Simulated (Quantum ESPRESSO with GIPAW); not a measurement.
**ZnSiO3: from the crystal structure to its NMR spectrum**

Aim: the magnetic shielding of every site in ZnSiO3.

Program: Quantum ESPRESSO with GIPAW 8.0dev (patched build). Level of theory: DFT, PBEsol, plane-wave PAW (pslibrary 1.0.0 recipes), scalar-relativistic, GIPAW; a patched development version of the program. Results are calculated unless marked as measured.

### 1. Starting point

It takes space group R-3 (No. 148, trigonal). The conventional cell has a = 4.807 Å, b = 4.807 Å, c = 14.009 Å, α = 90.00°, β = 90.00°, γ = 120.00°. Zn has 6 O at 1.99 to 2.37 Å nearest. Nearest to Si lie 6 O at 1.80 to 1.83 Å. Nearest to O lie 2 Si at 1.80 to 1.83 Å and 2 Zn at 1.99 to 2.37 Å. Farther neighbours and most contacts between anions are not listed.

The cell is a computed entry of the Materials Project; it need not be the form that is stable at ambient conditions.

This structure had its atoms relaxed beforehand (DFT, PBEsol, plane-wave PAW (pslibrary 1.0.0 recipes), Quantum ESPRESSO with GIPAW), starting from the database entry, since shieldings follow bond lengths closely.

### 2. Ground state

First the ground state. The response equations take the occupied wavefunctions as exact, so conv_thr is set much tighter than for an energy. No empty states are asked for: the response is solved without them. The mesh has a spacing of 0.32 Å⁻¹ at most. The PAW files were made with ld1.x from the pslibrary 1.0.0 recipes, with GIPAW reconstruction switched on.

scf.in

```
&control
  calculation = 'scf'
  prefix = 'x'
  outdir = './tmp/'
  pseudo_dir = './'
/
&system
  ibrav = 0
  nat = 10
  ntyp = 3
  ecutwfc = 55
  ecutrho = 330
  nbnd = 34
/
&electrons
  conv_thr = 1.0d-10
  mixing_beta = 0.7
  electron_maxstep = 100
/
ATOMIC_SPECIES
  Zn 65.380 Zn.pbesol-dn-kjpaw_psl.1.0.0-gipaw.UPF
  Si 28.085 Si.pbesol-n-kjpaw_psl.1.0.0-gipaw.UPF
  O 15.999 O.pbesol-n-kjpaw_psl.1.0.0-gipaw.UPF
CELL_PARAMETERS angstrom
  2.40361492 1.38772772 4.66980724
  -2.40361492 1.38772772 4.66980724
  0.00000000 -2.77545544 4.66980724
ATOMIC_POSITIONS crystal
  Zn 0.62936052 0.62936052 0.62936052
  Zn 0.37063948 0.37063948 0.37063948
  Si 0.83907618 0.83907618 0.83907618
  Si 0.16092382 0.16092382 0.16092382
  O 0.56191322 0.19890585 0.95277952
  O 0.95277952 0.56191322 0.19890585
  O 0.19890585 0.95277952 0.56191322
  O 0.43808678 0.80109415 0.04722048
  O 0.04722048 0.43808678 0.80109415
  O 0.80109415 0.04722048 0.43808678
K_POINTS automatic
  5 5 5 0 0 0
```

Command:

```sh
> mpirun -np 4 pw.x -nk 4 -in scf.in > scf.out
```

What it wrote:

```text
using ibrav=0 with symmetry is DISCOURAGED, use correct ibrav instead

     bravais-lattice index     =            0
     lattice parameter (alat)  =      10.2656  a.u.
     unit-cell volume          =     630.6900 (a.u.)^3
     number of atoms/cell      =           10
     number of atomic types    =            3
     number of electrons       =        68.00
     number of Kohn-Sham states=           34
     kinetic-energy cutoff     =      55.0000  Ry
     charge density cutoff     =     330.0000  Ry
     scf convergence threshold =      1.0E-10
     mixing beta               =       0.7000
     number of iterations used =            8  plain     mixing
     Exchange-correlation= SLA-PW-PSX-PSC
                           (   1   4  10   8   0   0   0)
[...]
Zn               12.00    65.38000     Zn( 1.00)
     Si                4.00    28.08500     Si( 1.00)
     O                 6.00    15.99900     O ( 1.00)

      6 Sym. Ops., with inversion, found
[...]
number of k points=    23
[...]
Dense  grid:    63885 G-vectors     FFT dimensions: (  60,  60,  60)

     Smooth grid:    34805 G-vectors     FFT dimensions: (  50,  50,  50)

     Check: negative core charge=   -0.000003

     Initial potential from superposition of free atoms

     starting charge      67.9919, renormalised to      68.0000
     Starting wfcs are   50 randomized atomic wfcs

     Self-consistent Calculation

     iteration #  1     ecut=    55.00 Ry     beta= 0.70
     Davidson diagonalization with overlap
     ethr =  1.00E-02,  avg # of iterations =  2.0

     total energy              =    -819.39536188 Ry
     estimated scf accuracy    <       2.02872982 Ry

     iteration #  2     ecut=    55.00 Ry     beta= 0.70
     Davidson diagonalization with overlap
     ethr =  2.98E-03,  avg # of iterations =  5.1

     total energy              =    -820.69296514 Ry
     estimated scf accuracy    <       1.22366504 Ry

     iteration #  3     ecut=    55.00 Ry     beta= 0.70
     Davidson diagonalization with overlap
     ethr =  1.80E-03,  avg # of iterations =  1.9

     total energy              =    -820.57395373 Ry
     estimated scf accuracy    <       0.31366083 Ry

[...]
total energy              =    -820.86742515 Ry
[...]
iteration # 17     ecut=    55.00 Ry     beta= 0.70
     Davidson diagonalization with overlap
     ethr =  1.40E-12,  avg # of iterations =  6.8

     total energy              =    -820.86742514 Ry
     estimated scf accuracy    <       0.00000002 Ry

     iteration # 18     ecut=    55.00 Ry     beta= 0.70
     Davidson diagonalization with overlap
     ethr =  1.40E-12,  avg # of iterations = 10.3

     End of self-consistent calculation
     [one-electron energies left out]

!    total energy              =    -820.86742514 Ry
     total all-electron energy =     -9237.585261 Ry
     estimated scf accuracy    <          2.5E-11 Ry

     The total energy is the sum of the following terms:
     one-electron contribution =    -159.19175697 Ry
     hartree contribution      =     147.12386013 Ry
     xc contribution           =    -150.75536709 Ry
     ewald contribution        =    -347.85220345 Ry
     one-center paw contrib.   =    -310.19195776 Ry

     convergence has been achieved in  18 iterations
[...]
JOB DONE.
```

Wall time 1.8 min (4 MPI ranks of Arm Neoverse V1, shared host); peak memory 0.74 GiB.

It converged in 18 cycles to an estimated accuracy of 3e-11 Ry, on 23 irreducible k-points.

### 3. Shieldings

A uniform field breaks periodicity, so gipaw.x applies it as a wave of small q and takes the limit. It solves for the first-order states, builds the induced current and gets the field at each nucleus by Biot–Savart; the PAW spheres add what the smooth waves miss near the nuclei. pawproj makes the reconstruction use the PAW data sets' own projectors.

nmr.in

```
&inputgipaw
  job = 'nmr'
  prefix = 'x'
  tmp_dir = './tmp/'
  restart_mode = 'from_scratch'
  verbosity = 'low'
  q_gipaw = 0.01
  spline_ps = .true.
  conv_threshold = 1.0d-11
  use_nmr_macroscopic_shape = .false.
  pawproj(1) = .true.
  pawproj(2) = .true.
  pawproj(3) = .true.
/
```

Command:

```sh
> mpirun -np 4 gipaw.x -in nmr.in > nmr.out
```

What it wrote:

```text
[banner, memory and clock lines left out]
[a note of our patched build left out]

     Parallelizing q-star over 1 images

     IMPORTANT: XC functional enforced from input :
     Exchange-correlation= PBESOL
                           (   1   4  10   8   0   0   0)
     Any further DFT definition will be discarded
     Please, verify this is what you really want

     Check: negative core charge=   -0.000003
[...]
WARNING: some symmetry operations do not permute x, y and z, so the susceptibility and the shape term are
     wrong: all shieldings move alike (in wurtzite BN nosym gave 13 and 6 ppm more at 3 and 6 points an axis).
     Run pw.x with nosym, and raise the mesh until the susceptibility stays

     alpha_pv=     40.0669 eV

     spline_ps is .false., expect some extrapolation errors

     q-space interpolation up to    66.00 Rydberg

     GIPAW job: nmr
     NMR macroscopic correction: no
[...]
Computing the magnetic susceptibility     isolve=0    ethr=  0.1000E-10
     Starting from scratch
     k-point #    1 of    23      pool #  1    cpu time:       1.5
[...]
End of magnetic susceptibility calculation

     f-sum rule (1st term):
           -52.7251         -0.0004          0.0000
             0.0004        -52.7251          0.0000
            -0.0000          0.0000        -52.7006

     f-sum rule (2nd term):
            -1.0577          0.0004         -0.0000
            -0.0004         -1.0577          0.0000
             0.0000         -0.0000         -1.0814

     f-sum rule (should be   -53.7774):
           -53.7828          0.0000          0.0000
            -0.0000        -53.7828          0.0000
            -0.0000          0.0000        -53.7820

[... susceptibilities left out ...]
     Contributions to the NMR chemical shifts: -------------------------------

     Macroscopic shape contribution in ppm:                    0.00
             0.0000          0.0000          0.0000
             0.0000          0.0000          0.0000
             0.0000          0.0000          0.0000

     Core contribution in ppm:

     Atom  1  Zn  pos: ( -0.000000 -0.000000  1.623055)  core sigma:        2274.59
     Atom  2  Zn  pos: ( -0.000000  0.000000  0.955840)  core sigma:        2274.59
     Atom  3  Si  pos: (  0.000000  0.000000  2.163890)  core sigma:         836.91
     Atom  4  Si  pos: (  0.000000 -0.000000  0.415006)  core sigma:         836.91
     Atom  5  O   pos: (  0.160618 -0.292432  1.473064)  core sigma:         270.50
     Atom  6  O   pos: (  0.172944  0.285315  1.473064)  core sigma:         270.50
     Atom  7  O   pos: ( -0.333562  0.007117  1.473064)  core sigma:         270.50
     Atom  8  O   pos: ( -0.160618  0.292432  1.105832)  core sigma:         270.50
     Atom  9  O   pos: ( -0.172944 -0.285315  1.105832)  core sigma:         270.50
     Atom 10  O   pos: (  0.333562 -0.007117  1.105832)  core sigma:         270.50

     Bare contribution in ppm:

     Atom  1  Zn  pos: ( -0.000000 -0.000000  1.623055)  bare sigma:          35.49
[...]
Atom  2  Zn  pos: ( -0.000000  0.000000  0.955840)  bare sigma:          35.49
[...]
Atom  3  Si  pos: (  0.000000  0.000000  2.163890)  bare sigma:         -29.66
[...]
Atom  4  Si  pos: (  0.000000 -0.000000  0.415006)  bare sigma:         -29.66
[...]
Atom  5  O   pos: (  0.160618 -0.292432  1.473064)  bare sigma:          24.58
[...]
Atom  6  O   pos: (  0.172944  0.285315  1.473064)  bare sigma:          24.58
[...]
Atom  7  O   pos: ( -0.333562  0.007117  1.473064)  bare sigma:          24.58
[...]
Atom  8  O   pos: ( -0.160618  0.292432  1.105832)  bare sigma:          24.58
[...]
Atom  9  O   pos: ( -0.172944 -0.285315  1.105832)  bare sigma:          24.58
[...]
Atom 10  O   pos: (  0.333562 -0.007117  1.105832)  bare sigma:          24.58
[...]
Diamagnetic contribution in ppm:

     Atom  1  Zn  pos: ( -0.000000 -0.000000  1.623055)  dia sigma:         214.84
[...]
Atom  2  Zn  pos: ( -0.000000  0.000000  0.955840)  dia sigma:         214.84
[...]
Atom  3  Si  pos: (  0.000000  0.000000  2.163890)  dia sigma:           1.58
[...]
Atom  4  Si  pos: (  0.000000 -0.000000  0.415006)  dia sigma:           1.58
[...]
Atom  5  O   pos: (  0.160618 -0.292432  1.473064)  dia sigma:          17.78
[...]
Atom  6  O   pos: (  0.172944  0.285315  1.473064)  dia sigma:          17.78
[...]
Atom  7  O   pos: ( -0.333562  0.007117  1.473064)  dia sigma:          17.78
[...]
Atom  8  O   pos: ( -0.160618  0.292432  1.105832)  dia sigma:          17.78
[...]
Atom  9  O   pos: ( -0.172944 -0.285315  1.105832)  dia sigma:          17.78
[...]
Atom 10  O   pos: (  0.333562 -0.007117  1.105832)  dia sigma:          17.78
[...]
Paramagnetic contribution in ppm:

     Atom  1  Zn  pos: ( -0.000000 -0.000000  1.623055)  para sigma:         870.87
[...]
Atom  2  Zn  pos: ( -0.000000  0.000000  0.955840)  para sigma:         870.87
[...]
Atom  3  Si  pos: (  0.000000  0.000000  2.163890)  para sigma:        -331.79
[...]
Atom  4  Si  pos: (  0.000000 -0.000000  0.415006)  para sigma:        -331.79
[...]
Atom  5  O   pos: (  0.160618 -0.292432  1.473064)  para sigma:           4.20
[...]
Atom  6  O   pos: (  0.172944  0.285315  1.473064)  para sigma:           4.20
[...]
Atom  7  O   pos: ( -0.333562  0.007117  1.473064)  para sigma:           4.20
[...]
Atom  8  O   pos: ( -0.160618  0.292432  1.105832)  para sigma:           4.20
[...]
Atom  9  O   pos: ( -0.172944 -0.285315  1.105832)  para sigma:           4.20
[...]
Atom 10  O   pos: (  0.333562 -0.007117  1.105832)  para sigma:           4.20
[...]
Paramagnetic US occ-occ contribution in ppm:

     Atom  1  Zn  pos: ( -0.000000 -0.000000  1.623055)  para_oo sigma:          -3.20
[...]
Atom  2  Zn  pos: ( -0.000000  0.000000  0.955840)  para_oo sigma:          -3.20
[...]
Atom  3  Si  pos: (  0.000000  0.000000  2.163890)  para_oo sigma:          -0.99
[...]
Atom  4  Si  pos: (  0.000000 -0.000000  0.415006)  para_oo sigma:          -0.99
[...]
Atom  5  O   pos: (  0.160618 -0.292432  1.473064)  para_oo sigma:          -1.61
[...]
Atom  6  O   pos: (  0.172944  0.285315  1.473064)  para_oo sigma:          -1.61
[...]
Atom  7  O   pos: ( -0.333562  0.007117  1.473064)  para_oo sigma:          -1.61
[...]
Atom  8  O   pos: ( -0.160618  0.292432  1.105832)  para_oo sigma:          -1.61
[...]
Atom  9  O   pos: ( -0.172944 -0.285315  1.105832)  para_oo sigma:          -1.61
[...]
Atom 10  O   pos: (  0.333562 -0.007117  1.105832)  para_oo sigma:          -1.61
[...]
Paramagnetic US L_R Q_R contribution in ppm:

     Atom  1  Zn  pos: ( -0.000000 -0.000000  1.623055)  para_lq sigma:       -1754.90
[...]
Atom  2  Zn  pos: ( -0.000000  0.000000  0.955840)  para_lq sigma:       -1754.90
[...]
Atom  3  Si  pos: (  0.000000  0.000000  2.163890)  para_lq sigma:           6.96
[...]
Atom  4  Si  pos: (  0.000000 -0.000000  0.415006)  para_lq sigma:           6.96
[...]
Atom  5  O   pos: (  0.160618 -0.292432  1.473064)  para_lq sigma:        -212.56
[...]
Atom  6  O   pos: (  0.172944  0.285315  1.473064)  para_lq sigma:        -212.56
[...]
Atom  7  O   pos: ( -0.333562  0.007117  1.473064)  para_lq sigma:        -212.56
[...]
Atom  8  O   pos: ( -0.160618  0.292432  1.105832)  para_lq sigma:        -212.56
[...]
Atom  9  O   pos: ( -0.172944 -0.285315  1.105832)  para_lq sigma:        -212.56
[...]
Atom 10  O   pos: (  0.333562 -0.007117  1.105832)  para_lq sigma:        -212.56
[...]
Total NMR chemical shifts in ppm: ---------------------------------------
     (adopting the Simpson convention for anisotropy and asymmetry)-----------

     Atom  1  Zn  pos: ( -0.000000 -0.000000  1.623055)  Total sigma:        1637.68
          1673.3662          4.4044         -0.0000
            -4.4044       1673.3662         -0.0000
            -0.0000         -0.0000       1566.2980

     Zn      1    anisotropy:   -107.07    eta:    0.0000
[...]
Atom  2  Zn  pos: ( -0.000000  0.000000  0.955840)  Total sigma:        1637.68
[... its tensor is left out ...]
     Atom  3  Si  pos: (  0.000000  0.000000  2.163890)  Total sigma:         483.02
           488.3379         -2.1523          0.0000
             2.1523        488.3379          0.0000
             0.0000          0.0000        472.3869

     Si      3    anisotropy:    -15.95    eta:    0.0000
[...]
Atom  4  Si  pos: (  0.000000 -0.000000  0.415006)  Total sigma:         483.02
[... its tensor is left out ...]
     Atom  5  O   pos: (  0.160618 -0.292432  1.473064)  Total sigma:         102.88
           117.3060         34.8758        -17.2609
            34.1837         78.7178         13.0841
           -10.5148         23.8390        112.6035

     O       5    anisotropy:    -79.27    eta:    0.3269
[...]
Atom  6  O   pos: (  0.172944  0.285315  1.473064)  Total sigma:         102.88
[... its tensor is left out ...]
     Atom  7  O   pos: ( -0.333562  0.007117  1.473064)  Total sigma:         102.88
[... its tensor is left out ...]
     Atom  8  O   pos: ( -0.160618  0.292432  1.105832)  Total sigma:         102.88
[... its tensor is left out ...]
     Atom  9  O   pos: ( -0.172944 -0.285315  1.105832)  Total sigma:         102.88
[... its tensor is left out ...]
     Atom 10  O   pos: (  0.333562 -0.007117  1.105832)  Total sigma:         102.88
[... its tensor is left out ...]
```

It took 19 min on 4 MPI ranks; peak memory 0.41 GiB; 78 min of CPU time.

The f-sum rule is met to 0.0054 of 53.8 (0.01 %). Converged shieldings require that this miss be small, but a small miss does not prove them. gipaw.x warns that with these symmetry operations the susceptibility and the shape term are unreliable; the other terms are not touched.

From the symmetric part of each tensor, with principal values σ11 ≤ σ22 ≤ σ33: σ_iso is their mean, the span is σ33 − σ11 and the skew 3(σ_iso − σ22)/span. (gipaw.x prints an anisotropy in another convention.)

| site | atom no. | atoms in cell | σ_iso (ppm) | span (ppm) | skew |
| --- | --- | --- | --- | --- | --- |
| Zn | 1 | 2 | 1638 | 107 | -1.00 |
| Si | 3 | 2 | 483.0 | 16.0 | -1.00 |
| O | 5 | 6 | 102.9 | 87.9 | -0.61 |

The macroscopic shape term is switched off. For a spherical sample the valence susceptibility of this run would add about 11 ppm to every site, a rough estimate, since the susceptibility converges slowly and lacks part of the PAW terms, above all in hexagonal and trigonal cells. Differences within the crystal don't depend on it, but shieldings of different compounds can't be compared to better than a few ppm without it.

An axis of order three or more runs through Zn and Si, so two principal values coincide and the skew is ±1. In this run the largest span is that of Zn (site symmetry 3), with principal values 1566, 1673 and 1673 ppm.

17O and 67Zn also have a quadrupolar coupling here. It is not given: on PAW files the efg job of this gipaw.x leaves out the augmentation charge of neighbouring atoms and can miss by tens of per cent.

### 4. From shieldings to shifts

A shielding is counted from the bare nucleus and a shift from a reference compound, with the opposite sign. A fitted line does better than one reference, as its slope takes up part of the functional's error.

Reference lines, from the same functional and files: 29Si: δ = (321.8 − σ) / 0.962, zero at TMS, fitted to 5 measured values, from Li2Si2O5, LiAlSi2O6 and SiO2, with a scatter of 0.81 ppm r.m.s., on σ without the shape term. Kinds of site that fitted badly were split off after the misses were seen, so the scatter is that of the points kept.

Covalently bonded atoms count as neighbours within 1.18 times the sum of their radii. Otherwise a cation's neighbours lie within 1.2 times its shortest bond (1.3 for large cations, each anion's radius taken off where they differ), and an anion's are the cations that count it.

| site | atom no. | atoms in cell | surroundings | bonds (Å) | δ_iso (ppm) |
| --- | --- | --- | --- | --- | --- |
| Zn | 1 | 2 | ZnO6 | 1.99 to 2.37 | - |
| Si | 3 | 2 | SiO6 | 1.80 to 1.83 | -167.5 |
| O | 5 | 6 | bound to Si2Zn2 | 1.80 to 2.37 | - |

Simulated spectrum, 29Si MAS at 30 kHz, 14.1 T (119.4 MHz), lines broadened by 0.8 ppm; rigid lattice, with dipolar and J couplings left out: a single narrow line at -167.5 ppm.

### 5. What the settings change

Each row names what was changed: another q tests the long-wave limit.

Changes of σ_iso (ppm) against the run above (PBEsol, cutoffs 55 and 330 Ry, mesh 5×5×5, 85 min). Times are CPU times of pw.x and gipaw.x together, on 4 MPI ranks of Arm Neoverse V1, shared host; on a shared host they are rough.

| run | CPU time | f-sum miss | Zn | Si | O |
| --- | --- | --- | --- | --- | --- |
| q_gipaw 0.003 | 84 min | 0.0053 | -0.0 | -0.0 | -0.1 |

### 6. What came out

```
29Si shift                        : -167.5 ppm
17O shielding without shape term  : 102.9 ppm
67Zn shielding without shape term : 1638 ppm
```

29Si has one site (SiO6), with isotropic shift -167.5 ppm. A finer mesh and a higher cutoff were not carried through on these files. This build of gipaw.x prints that it is not audited and that its numbers are no references by themselves. It also reports spline_ps as false although the input sets it; why was not traced.

[Banner, clock, file and message-heading lines were taken out of the pw.x and gipaw.x logs.]

[Logs are printed without paths, hosts, clocks, repeated set-up lines and the standing remarks that a program may print on its own settings, such as how far it seeks lower states.]

[Hosts, paths, dates, database ids (printed as entryN), source tags and the programs' standing remarks are cut or masked in the printed files.]

[Where no reference line passes its bar on scatter, no shift is given, so a measured shift of this compound may stand uncompared.]
